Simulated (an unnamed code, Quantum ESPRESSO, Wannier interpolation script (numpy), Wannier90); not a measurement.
# PtAu in the unnamed code and in Quantum ESPRESSO with Wannier90, part 2 of 2

Aim: run one cell of PtAu through two programs and see how far the Hall conductivities agree.

unnamed code, and Quantum ESPRESSO with Wannier90; PBE, plane waves, spinors with spin–orbit coupling; Wannier interpolation.

So far. Step 4 (Berry-phase sums): On the meshes from coarse to fine the spin Hall component z:xy at 100 K reads 1334, 1404 and 1381 (hbar/e) S/cm. The last step changes it by about 2 %, so at the Fermi energy the sum has settled for this model. Step 5 (SCF on spinors, Quantum ESPRESSO): The run, held to time reversal, converged; its Fermi energy lies at 21.43 eV on this program's zero.

## 9. Sums over the zone

Level of this step: Wannier interpolation of PBE plane-wave DFT on spinors with spin-orbit coupling, PseudoDojo norm-conserving fully relativistic potentials; rigid bands, intrinsic parts (Wannier interpolation script (numpy)).

The same sums are made on Wannier90's model.

A script takes Wannier90's subspace and gauge as they are, with no iterations of its own, and reads the exact spin matrices. Pairs of states closer than 0.02 eV are damped in the spin and orbital sums (the key broadening serves the optics alone). Meshes are rounded to multiples of the Wannier mesh, and the results are averaged over the point group, which imposes its zeros and equalities. The key l_leaves_out drops the listed p shells from the orbital operator. 

The input, berry.in:

```
seed = w
model = wannier90
reduce_mesh = true
fermi_energy = 21.43437
temperature = 100
threads = 4
electrons = 21
meshes = 24 24 24  48 48 48  72 72 72
outer_window = 11.47 61.29
frozen_window = 11.47 24.43
l_leaves_out = 2 5  # p shells of the metals
broadening = 0.2
```

Command:

```
> python berry.py berry.in
```

The log of the run:

```text
Wannier interpolation of Berry-phase quantities

 bands 74, functions 36, k-points 216 (6 6 6), neighbours 8
 states in the outer window: 68 to 72; frozen: 20 to 24
 subspace: Omega_I = 28.6020 A^2 [...]; least singular value of the projections 1.43e-01; [...]; share on the trial orbitals 0.9951
 total spread 49.2043 A^2
   n      centre (A)                     spread (A^2)
   1    0.0000    0.0000    7.1301     1.9379
   2    0.0000    0.0000    7.1301     1.9379
   3    0.0000    0.0000    7.1301     2.1874
   4    0.0000    0.0000    7.1301     2.1874
   5    0.0000    0.0000    7.1301     2.1488
   6    0.0000    0.0000    7.1301     2.1488
[...]
sums are averaged over 24 operations of the point group (12 with time reversal)
 Fermi level of the model for 21 electrons at 100 K: 21.3811 eV (-53 meV from the typed one)
 model ready after 13 s

 anomalous Hall conductivity at the Fermi level (S/cm)
   mesh            T = 0: yz          zx          xy    |  T: yz          zx          xy       seconds   points summed
   24   24   24          0.0         0.0         0.0  |         0.0         0.0         0.0      10.5     13824
   48   48   48          0.0         0.0         0.0  |         0.0         0.0         0.0      11.1     14040
   72   72   72          0.0         0.0         0.0  |         0.0         0.0         0.0      31.0     40824
 mesh 24 24 24: spin Hall z:xy x:yz y:zx    1320.3    1508.6    1360.2; orbital    1228.8     382.6     901.9; Nernst   0.000   0.000   0.000
 mesh 48 48 48: spin Hall z:xy x:yz y:zx    1374.1    1499.3    1351.7; orbital    1236.4     378.4     901.6; Nernst   0.000   0.000   0.000
 mesh 72 72 72: spin Hall z:xy x:yz y:zx    1363.6    1501.8    1353.8; orbital    1209.4     384.4     895.9; Nernst   0.000   0.000   0.000
 largest part removed by the averaging on the shifted mesh 24 24 24 (noise of model and mesh): ahc 0, shc 8, ohc 10

 at the Fermi level, T = 100 K: states below 21.013, density of states 1.167 /eV a cell
[...]
plasma energies xx yy zz (eV):    6.665    6.665    4.803
[...]
spin Hall conductivity ((hbar/e) S/cm); rows current, columns field
   x       -38.8        0.0        0.0
             0.0       38.8     1501.8
             0.0    -1353.8        0.0
   y         0.0       38.8    -1501.8
            38.8        0.0        0.0
          1353.8        0.0        0.0
   z         0.0     1363.6        0.0
         -1363.6        0.0        0.0
             0.0        0.0        0.0
 orbital (atom-centred) Hall conductivity ((hbar/e) S/cm); rows current, columns field
   x        54.5        0.0        0.0
             0.0      -54.5      384.4
             0.0     -895.9        0.0
   y         0.0      -54.5     -384.4
           -54.5        0.0        0.0
           895.9        0.0        0.0
   z         0.0     1209.4        0.0
         -1209.4        0.0        0.0
             0.0        0.0        0.0
[...]
done after 66 s
```

Elapsed: 66 s, on 4 threads of Arm Neoverse V1, shared host; peak memory 0.74 GiB; 4 min of CPU time.

Counting electrons on the dense mesh moves the Fermi energy by -53 meV from the typed one; the mesh and smearing of the self-consistent run and the miss of the model all enter. All sums of the script use the moved value.

The model follows the run's bands within 1.5 eV of the Fermi energy to 4.9 meV r.m.s. and 34 meV at worst, inside the 50 and 400 meV that were set as limits.

On the meshes from coarse to fine the spin Hall component z:xy at 100 K reads 1320, 1374 and 1364 (hbar/e) S/cm. The last step changes it by under 1 %, so at the Fermi energy the sum has settled for this model.

## 10. Side by side

Potentials: PAW in the unnamed code, norm-conserving in Quantum ESPRESSO. Cutoffs 420 and 966 eV, self-consistent meshes 9×9×9 and 9×9×9, smearing 0.05 and 0.05 eV.

```csv
quantity,unnamed code,Quantum ESPRESSO
spin Hall conductivity ((hbar/e) S/cm),1381,1364
"miss along the path near the Fermi energy, r.m.s. (eV)",0.003468,0.0049
```

The runs together, line z:xy. Table of spin Hall conductivity, z:xy by shift of the Fermi energy, zero at the neutral filling; values in (hbar/e) S/cm:

```csv
shift of the Fermi energy (eV),unnamed code,Quantum ESPRESSO
-1.50,866,855
-1.40,829,824
-1.30,756,751
-1.20,592,588
-1.10,193,195
-1.00,2.6,5.4
-0.90,318,317
-0.80,767,744
-0.65,1189,1154
-0.55,1413,1376
-0.45,1489,1459
-0.35,1470,1440
-0.25,1464,1441
-0.15,1424,1407
-0.05,1412,1386
0.00,1381,1364
0.05,1406,1397
0.15,1439,1429
0.25,1514,1499
0.35,1498,1494
0.45,1331,1325
0.55,1171,1168
0.65,978,969
0.80,813,797
0.90,699,692
1.00,649,647
1.10,584,570
1.20,536,530
1.30,513,506
1.40,468,459
1.50,442,437
```

## 11. A check by hand

The volume an atom is 16.36 Å³, and its cube root, d = 2.54 Å, serves as a length scale. One conductance quantum over that length gives (e²/h)/d = 3.874×10⁻⁵ S / 2.54×10⁻⁸ cm = 1525 S/cm. The computed 1364 (ħ/e) × S/cm is 0.89 of that. For a sample with a resistivity of 50 μΩ cm (σ = 2×10⁴ S/cm, a value assumed for the example) the spin Hall angle, θ = (2e/ħ) σ_s/σ, would be 2 × 1364/20000 = 14 %; authors who leave out the factor 2 quote half of that.

## 12. Results

| Property | Result |
| --- | --- |
| spin Hall conductivity, the unnamed code | 1381 (hbar/e) S/cm |
| spin Hall conductivity, Quantum ESPRESSO | 1364 (hbar/e) S/cm |

The spin Hall conductivities, 1381 and 1364, differ by 1.2 % of the larger. Along the transition series the intrinsic spin Hall conductivity tends to be negative up to about seven s and d electrons an atom and positive beyond, following the sign of L·S. This crystal has 10, and its sign follows the trend. Over the scan the two curves (z:xy) lie furthest apart at a shift of -0.55 eV (1413 against 1376), which is 2.5 % of the larger curve's peak. Both models are summed by one script on like meshes, so this tests the states and the Wannier functions, not the sum. The spin operators differ too: projected for the unnamed code, exact for Quantum ESPRESSO. postw90, at 0 K, on coarse meshes and at the typed Fermi energy (+53 meV from the one used above), gives a spin Hall component z:xy of 1041 on 18×18×18; sums at 0 K on such meshes scatter, so these are rough checks. The orbital Hall values in the logs, 819 and 1209, rest on different operators (the key l_leaves_out is set in one alone) and can't be compared. Only the intrinsic part is computed; wherever there are carriers, scattering adds side-jump and skew parts of either sign. The cell comes from a database of computed structures and need not be a phase that has been made.

[Logs and program files are shortened in this print: banners, set-up blocks, solver, clock and traceback lines can be left out without a mark of their own.]

[Logs are printed without paths, hosts, clocks, repeated set-up lines and the standing remarks that a program may print on its own settings, such as how far it seeks lower states.]

[Hosts, paths, dates, database ids (printed as entryN), source tags and the programs' standing remarks are cut or masked in the printed files.]

[Where a cell is said to come from a database of computed structures, the database is the Materials Project.]

[Lattice constants of own cells that a recipe calls measured were typed without a cited source.]

[This study's Quantum ESPRESSO runs used version 7.5.]
